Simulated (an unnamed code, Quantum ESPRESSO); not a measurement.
# Rb2Te (Fm-3m): Raman and infrared activity

Wanted: vibrational spectra of Rb2Te (Fm-3m) from linear and non-linear response.

Calculated with Quantum ESPRESSO 8.0 development, patched; DFT LDA, scalar-relativistic, plane waves, PseudoDojo norm-conserving pseudopotentials.

Report form: the programs' logs are mostly left out.

## 1. The starting structure

It takes space group Fm-3m (No. 225, cubic). Conventional cell: a = 8.562 Å, b = 8.562 Å, c = 8.562 Å, α = 90.00°, β = 90.00°, γ = 90.00°. Rb has 4 Te at 3.71 Å nearest. Nearest to Te lie 8 Rb at 3.71 Å. Farther neighbours and most contacts between anions are not listed.

## 2. A probe with smearing

A cheap run with smearing and empty bands tells whether the crystal has a gap, which decides between fixed occupations and smearing later on.

probe.in

```
&CONTROL
  calculation = 'scf'
  prefix      = 'x'
  outdir      = './tmp'
  pseudo_dir  = './pseudo'
  tprnfor     = .true.
  tstress     = .true.
  verbosity   = 'high'
/
&SYSTEM
  ibrav       = 0
  nat         = 3
  ntyp        = 2
  ecutwfc     = 68.0
  occupations = 'smearing'
  smearing    = 'gaussian'
  degauss     = 0.01
/
&ELECTRONS
  conv_thr         = 1.0d-07
  mixing_beta      = 0.7
  electron_maxstep = 100
/
ATOMIC_SPECIES
 Rb     85.4678  Rb.upf
 Te    127.6000  Te.upf
CELL_PARAMETERS angstrom
    -4.281104430    0.000000000    4.281104430
     0.000000000    4.281104430    4.281104430
    -4.281104430    4.281104430    0.000000000
ATOMIC_POSITIONS crystal
 Rb     0.750000000   0.750000000   0.750000000
 Rb     0.250000000   0.250000000   0.250000000
 Te     0.000000000   0.000000000   0.000000000
K_POINTS automatic
 4 4 4 0 0 0
```

On the command line:

```console
$ OMP_NUM_THREADS=1 mpirun -n 8 pw.x -nk 8 -in probe.in > probe.out
```

This step gave:

| Item | Value |
| --- | --- |
| volume per atom | 52.31 Å³ |
| pressure | -1.384 GPa |
| gap on the k-mesh | 1.648 eV |

A gap of 1.6 eV opens on this mesh, so the crystal is taken as an insulator; the start stands at -1.4 GPa.

## 3. Relaxation

The harmonic expansion starts where the forces on the atoms vanish, and stress shifts the frequencies, so cell and atoms are relaxed with tight thresholds.

relax.in

```
&CONTROL
  calculation   = 'vc-relax'
  prefix        = 'x'
  outdir        = './tmp'
  pseudo_dir    = './pseudo'
  tprnfor       = .true.
  tstress       = .true.
  forc_conv_thr = 2.0d-05
  etot_conv_thr = 1.0d-07
  nstep         = 40
/
&SYSTEM
  ibrav       = 0
  nat         = 3
  ntyp        = 2
  ecutwfc     = 68.0
  occupations = 'fixed'
  nbnd        = 19
/
&ELECTRONS
  conv_thr         = 1.0d-11
  mixing_beta      = 0.7
  electron_maxstep = 100
/
&IONS
/
&CELL
  press_conv_thr = 0.2
/
ATOMIC_SPECIES
 Rb     85.4678  Rb.upf
 Te    127.6000  Te.upf
CELL_PARAMETERS angstrom
    -4.281104430    0.000000000    4.281104430
     0.000000000    4.281104430    4.281104430
    -4.281104430    4.281104430    0.000000000
ATOMIC_POSITIONS crystal
 Rb     0.750000000   0.750000000   0.750000000
 Rb     0.250000000   0.250000000   0.250000000
 Te     0.000000000   0.000000000   0.000000000
K_POINTS automatic
 6 6 6 0 0 0
```

On the command line:

```console
$ OMP_NUM_THREADS=1 mpirun -n 8 pw.x -nk 8 -in relax.in > relax.out
```

Relaxation path:

```
step  energy less that of the first step (eV)  largest force (eV/Å)  pressure (GPa)  volume (Å³)
   1                                   0.0000                0.0000           -1.39       156.93
   2                                  -0.0093                0.0000           -1.31       155.82
   3                                  -0.0221                0.0000           -1.18       154.17
   4                                  -0.0388                0.0000           -0.99       151.72
   5                                  -0.0578                0.0000           -0.69       148.09
   6                                  -0.0726                0.0000           -0.18       142.75
   7                                  -0.0736                0.0000            0.01       140.90
   8                                  -0.0736                0.0000            0.00       141.01
   9                                  -0.0736                0.0000            0.00       141.01
  10                                  -0.0688                0.0000           -0.13       141.01
```

```
conventional cell, symmetrised  before  after   change
                         a (Å)   8.562  8.262   -3.5 %
                         b (Å)   8.562  8.262   -3.5 %
                         c (Å)   8.562  8.262   -3.5 %
              volume (Å³/atom)   52.31  47.00  -10.1 %
```

Final coordinates:

```
Rb Te
1.0
    -4.13120    0.00000    4.13120
     0.00000    4.13120    4.13120
    -4.13120    4.13120    0.00000
Rb Te
2 1
Cartesian
  -6.1968 6.1968 6.1968
  -2.0656 2.0656 2.0656
  0.0000 0.0000 0.0000
```

The last row of the table of steps is pw.x's closing run on a basis chosen anew for the final cell, so its energy can jump.

Numbers from this step:

| Property | Result |
| --- | --- |
| volume per atom | 47.00 Å³ |
| pressure | -0.132 GPa |
| gap on the k-mesh | 1.808 eV |

The volume changes by -10.1 % from the cell with which this run began.

## 4. Self-consistent run for the response

The response is built on this ground state, so it is converged far tighter than an energy would need. With a gap, occupations are fixed, which also allows the response to an electric field.

scf.in

```
&CONTROL
  calculation = 'scf'
  prefix      = 'x'
  outdir      = './tmp'
  pseudo_dir  = './pseudo'
  tprnfor     = .true.
  tstress     = .true.
/
&SYSTEM
  ibrav       = 0
  nat         = 3
  ntyp        = 2
  ecutwfc     = 68.0
  occupations = 'fixed'
  nbnd        = 19
/
&ELECTRONS
  conv_thr         = 1.0d-12
  mixing_beta      = 0.7
  electron_maxstep = 100
/
ATOMIC_SPECIES
 Rb     85.4678  Rb.upf
 Te    127.6000  Te.upf
CELL_PARAMETERS angstrom
    -4.131202426    0.000000000    4.131202426
     0.000000000    4.131202426    4.131202426
    -4.131202426    4.131202426    0.000000000
ATOMIC_POSITIONS crystal
 Rb     0.750000000   0.750000000   0.750000000
 Rb     0.250000000   0.250000000   0.250000000
 Te     0.000000000   0.000000000   0.000000000
K_POINTS automatic
 6 6 6 0 0 0
```

On the command line:

```console
$ OMP_NUM_THREADS=1 mpirun -n 8 pw.x -nk 8 -in scf.in > scf.out
```

The cell stands at -0.13 GPa, close enough for phonons.

## 5. Linear response at Γ

At q = 0 one unit cell holds all displacements; symmetry groups them into irreducible representations that are solved one by one. The response to a field gives ε∞ and the Born charges, which polar modes need. Third-order response adds the Raman tensors.

ph.in

```
phonons
&INPUTPH
  prefix = 'x'
  outdir = './tmp'
  fildyn = 'g.dyn'
  tr2_ph = 1.0d-18
  epsil  = .true.
  lraman = .true.
  elop   = .true.
/
0.000000000 0.000000000 0.000000000
```

On the command line:

```console
$ OMP_NUM_THREADS=1 mpirun -n 8 ph.x -nk 8 -in ph.in > ph.out
```

Read from the output:

```yaml
miss_of_the_charge_sum_rule: 7.50e-4 e
largest_acoustic_frequency_at_the_zone_centre_before_the_sum_rule: 1.06 cm⁻¹
highest_optical_zone_centre_mode_no_lo_to_term: 90.97 cm⁻¹
lowest_optical_zone_centre_mode: 76.04 cm⁻¹
mean_high_frequency_dielectric_constant: 3.624
largest_born_charge_in_size_third_of_the_trace: 1.886 e
```

Born charge (rows field, columns displacement), before the sum rule (e), principal values of the symmetric part by kind of site:

```
atom  atoms with these values    low  middle   high   mean
 Rb1                        2   0.94    0.94   0.94   0.94
 Te3                        1  -1.89   -1.89  -1.89  -1.89
```

In full for Rb1:

```
0.94 0.00 0.00
0.00 0.94 0.00
0.00 0.00 0.94
```

High-frequency dielectric tensor:

```
3.62 0.00 0.00
0.00 3.62 0.00
0.00 0.00 3.62
```

The acoustic modes at Γ come out as far as 1.1 cm⁻¹ from zero, where they should vanish, a small numerical error; the Born charges miss their sum rule by 7.5e-4 e, which is good.

## 6. Zone-centre analysis

A rigid shift of the crystal must cost nothing, but grids and finite bases break this; the acoustic sum rule is imposed before the matrix is diagonalised again. With Born charges the intensities follow, and the static dielectric tensor.

dynmat.in

```
&INPUT
  fildyn = 'g.dyn'
  asr    = 'simple'
  fileig = 'dynmat.eig'
  lperm  = .true.
/
```

On the command line:

```console
$ dynmat.x -in dynmat.in > dynmat.out
```

Numbers from this step:

* highest optical zone-centre mode (no LO-TO term): 90.96 cm⁻¹
* lowest optical zone-centre mode: 76.05 cm⁻¹
* mean static dielectric constant: 5.677

Unit eigenvectors of the mass-weighted matrix after the sum rule; no LO-TO term. The modes at Γ (shares of kinetic energy by element, %):

```
mode  frequency (cm⁻¹)  symmetry  Rb %  Te %
   1               0.0  acoustic    57    43
   2               0.0  acoustic    57    43
   3               0.0  acoustic    57    43
   4              76.0       T2g   100     0
   5              76.0       T2g   100     0
   6              76.0       T2g   100     0
   7              91.0       T1u    43    57
   8              91.0       T1u    43    57
   9              91.0       T1u    43    57
```

Displacements in mode 6 (76.0 cm⁻¹), the largest set to 1:
```
Rb1  0.14 -0.34  1.00
Rb2 -0.14  0.34 -1.00
Te3  0.00  0.00  0.00
```

Displacements in mode 8 (91.0 cm⁻¹), the largest set to 1:
```
Rb1  0.00  0.00 -0.75
Rb2  0.00  0.00 -0.75
Te3  0.00  0.00  1.00
```

Degenerate modes summed, no LO-TO term. Lines of the infrared spectrum (strongest = 100):

```
position (cm⁻¹)  lines merged  label  IR intensity, relative
             76             3    T2g                     0.0
             91             3    T1u                     100
```

Degenerate modes summed. Lines of the Raman spectrum (strongest = 100):

```
position (cm⁻¹)  lines merged  label  Raman activity, relative
             76             3    T2g                       100
             91             3    T1u                       0.0
```

Static dielectric tensor (ions relaxed, fixed cell):

```
5.68 0.00 0.00
0.00 5.68 0.00
0.00 0.00 5.68
```

The rule moves no optical mode by more than 0.1 cm⁻¹.

## 7. Sum rules set otherwise (asr no)

Without the rule the raw error of the acoustic modes shows.

dynmat.in

```
&INPUT
  fildyn = 'g.dyn'
  asr    = 'no'
  fileig = 'dynmat.eig'
  lperm  = .true.
/
```

On the command line:

```console
$ dynmat.x -in dynmat.in > dynmat.out
```

Numbers from this step:

| Quantity | Value |
| --- | --- |
| highest optical zone-centre mode (no LO-TO term) | 90.97 cm⁻¹ |
| lowest optical zone-centre mode | 76.04 cm⁻¹ |
| mean static dielectric constant | 5.676 |

Zone-centre frequencies as printed; negative means imaginary. Modes:

```
mode  frequency (cm⁻¹)
   1              1.06
   2              1.06
   3              1.06
   4             76.04
   5             76.04
   6             76.04
   7             90.97
   8             90.97
   9             90.97
```

Against the first rule no mode moves by more than 1.1 cm⁻¹.

## 8. Sum rules set otherwise: a sum rule for molecules or wires on a crystal

This rule also removes rotations, which suits wires and not a crystal; it is tried to see the harm.

dynmat.in

```
&INPUT
  fildyn = 'g.dyn'
  asr    = 'one-dim'
  fileig = 'dynmat.eig'
  lperm  = .true.
/
```

On the command line:

```console
$ dynmat.x -in dynmat.in > dynmat.out
```

The program raised no error, yet the settings are not those of a careful run.

The fault: a sum rule for molecules or wires on a crystal; 1 optical mode is projected out to zero frequency, as if it were a rotation.

For a crystal the rule has to be 'simple' or 'crystal'.

Zone-centre frequencies as printed; negative means imaginary. Modes:

```
mode  frequency (cm⁻¹)
   1                 0
   2                 0
   3                 0
   4                 0
   5             76.04
   6             76.04
   7             90.98
   8             90.98
   9             90.98
```

## 9. The LO-TO splitting (1 0 0)

A longitudinal polar mode sets up a macroscopic field that stiffens it; the term hangs on the direction from which q goes to zero.

dynmat.in

```
&INPUT
  fildyn = 'g.dyn'
  asr    = 'simple'
  fileig = 'dynmat.eig'
  q(1)   = 1.0
  q(2)   = 0.0
  q(3)   = 0.0
/
```

On the command line:

```console
$ dynmat.x -in dynmat.in > dynmat.out
```

Numbers from this step:

```yaml
highest_mode_moved_by_the_lo_to_term: 113.8 cm⁻¹
```

Zone-centre frequencies as printed; negative means imaginary. Modes:

```
mode  frequency (cm⁻¹)
   1                 0
   2                 0
   3                 0
   4             76.05
   5             76.05
   6             76.05
   7             90.96
   8             90.96
   9             113.8
```

The field moves one mode, from 91 to 114 cm⁻¹; the others stay.

## 10. Cross-check with the unnamed code

The same cell goes through another code at the same cutoff. The files are of one family, but the unnamed code's library holds files of its own making for some heavy elements, so those for Te may differ. Its k mesh is centred on Γ.

This step: DFT LDA, scalar-relativistic, plane waves, norm-conserving pseudopotentials of its library (PseudoDojo's, some remade) (unnamed code).

input.yaml

```yaml
crystal:
  lattice:
    - [-4.131202426, 0.0, 4.131202426]
    - [0.0, 4.131202426, 4.131202426]
    - [-4.131202426, 4.131202426, 0.0]
  atoms:
    - { symbol: Rb, position: [0.75, 0.75, 0.75] }
    - { symbol: Rb, position: [0.25, 0.25, 0.25] }
    - { symbol: Te, position: [0.0, 0.0, 0.0] }
kpoints:
  mp_grid: { grid: [6, 6, 6] }
hamiltonian:
  xc: lda
  pseudopotentials: { kind: nc, accuracy: standard }
scf:
  occupations: { method: fixed }
output:
  eigenvalues: true
basis:
  ecutwfc: 925.187
phonons:
  method: dfpt
  dielectric: true
  rigid_motions: translations
  raman: true
```

On the command line:

```console
$ dft run input.yaml --threads 8 --pin off --max-ram 16384MiB --backend cpu --events-out ev --progress --plain --runs-dir out
```

Wall time 2.7 min (8 threads); peak memory 3.9 GiB.

Read from the output:

| Item | Value |
| --- | --- |
| gap on the k-mesh | 1.809 eV |
| sum-rule residual before enforcement | 1.69e-4 eV/Å² |
| miss of the charge sum rule | 4.58e-4 e |
| estimated error of the dielectric tensor | 0.008906 |
| estimated error of the Born charges | 0.01737 e |
| highest optical zone-centre mode (no LO-TO term) | 90.91 cm⁻¹ |
| lowest optical zone-centre mode | 76.01 cm⁻¹ |
| mean high-frequency dielectric constant | 3.622 |
| mean static dielectric constant | 5.678 |

Transverse modes. Infrared lines, with heights relative to the strongest:

```
position (cm⁻¹)  label  IR intensity ((D/Å)²/amu), degenerate modes summed, relative
             76    T2g                                                           0.0
             91    T1u                                                           100
```

Activity x (w_L - w)^4 (n + 1)/w, 532 nm, 300 K. Lines of the Raman spectrum (strongest = 100):

```
position (cm⁻¹)  label  Stokes intensity, strongest 100
             76    T2g                              100
             91    T1u                              0.0
```

## 11. The two compared: QE PseudoDojo and the unnamed code, library NC

Worked out from the results:

| Quantity | Value |
| --- | --- |
| root-mean-square difference | 0.05 cm⁻¹ |
| largest difference | 0.05 cm⁻¹ |

Frequencies side by side, by row:

```
q (reciprocal lattice)  mode  QE PseudoDojo (cm⁻¹)  unnamed, library NC (cm⁻¹)
                 0 0 0     1                     0                          0
                 0 0 0     2                     0                          0
                 0 0 0     3                     0                          0
                 0 0 0     4                 76.05                      76.01
                 0 0 0     5                 76.05                      76.01
                 0 0 0     6                 76.05                      76.01
                 0 0 0     7                 90.96                      90.91
                 0 0 0     8                 90.96                      90.91
                 0 0 0     9                 90.96                      90.91
```

The two runs side by side. Further quantities:

```
                                                                               quantity  QE PseudoDojo  unnamed, library NC
                                                                                mean ε∞          3.624               3.622
largest Born charge in size (e; the first before, the second after the charge sum rule)          1.886               1.886
                                                       summed IR intensity ((D/Å)²/amu)          3.369               3.369
                                                         summed Raman activity (Å⁴/amu)           2.99                2.99
```

At the zone centre the largest difference (acoustic modes at Γ apart) is 0.05 % of the highest mode.

## 12. Results

| Item | Value |
| --- | --- |
| space group after relaxation | Fm-3m |
| volume per atom | 47.0 Å³ |
| gap on the k-mesh | 1.81 eV |
| highest optical zone-centre mode (no LO-TO term) | 91.0 cm⁻¹ |
| lowest optical zone-centre mode | 76.0 cm⁻¹ |
| highest mode moved by the LO-TO term | 113.8 cm⁻¹ |
| mean high-frequency dielectric constant | 3.62 |
| largest Born charge in size (third of the trace) | 1.89 e |
| mean static dielectric constant | 5.68 |
| imaginary optical modes at the zone centre (no q mesh in this session) | none |
| largest difference from the unnamed code, library NC | 0.05 cm⁻¹ |

The largest Raman activity of Rb2Te (Fm-3m) lies at 76 cm⁻¹ and the strongest infrared line at 91 cm⁻¹ (transverse modes). At the LDA level the optical modes of Rb2Te (Fm-3m) at the zone centre (no LO-TO term) run from 76 to 91 cm⁻¹. Along the directions run, the highest mode that the macroscopic field moves lies at 114 cm⁻¹. Lattice motion raises the mean dielectric constant from 3.624 to 5.677. The Raman intensities rest on static tensors of the transverse modes; green light lies near or above this gap, where resonance changes them. The Born charge of Rb is 0.9427 e against a formal charge of +1, close to the ionic value. Of the 6 optical modes, 3 are Raman active alone and 3 are infrared active alone; inversion symmetry keeps the two sets apart. QE PseudoDojo and the unnamed code, library NC agree to 0.05 cm⁻¹ (0.05 % of the highest mode compared) on all solved modes but the acoustic ones at Γ, without the LO-TO term. These are harmonic frequencies at zero temperature: anharmonic shifts and linewidths and thermal expansion are left out. Spin-orbit coupling is left out, which can matter for the heavy elements here. The relaxation ran at 68 Ry, under the 82 Ry recommended for these files; the stress of so short a basis can leave the cell about one per cent too small. The unnamed code warns that the cutoff lies 17 % under the one recommended for these files; agreement at one cutoff is not convergence. The total energies of the two programs lie far apart, so at least one potential file in the unnamed code's library differs from the published one read by the first program. The build is a development version in which the Raman tensors of release 7.5 are mended; dynmat.x leaves out the electro-optic term of LO lines. The structure comes from a database and need not be the phase that is stable at ambient conditions.

[Host names and launcher messages were left out of these logs when they were recorded.]

[Logs are printed without paths, hosts, clocks, repeated set-up lines and the standing remarks that a program may print on its own settings, such as how far it seeks lower states.]

[Hosts, paths, dates, database ids (printed as entryN), source tags and the programs' standing remarks are cut or masked in the printed files.]
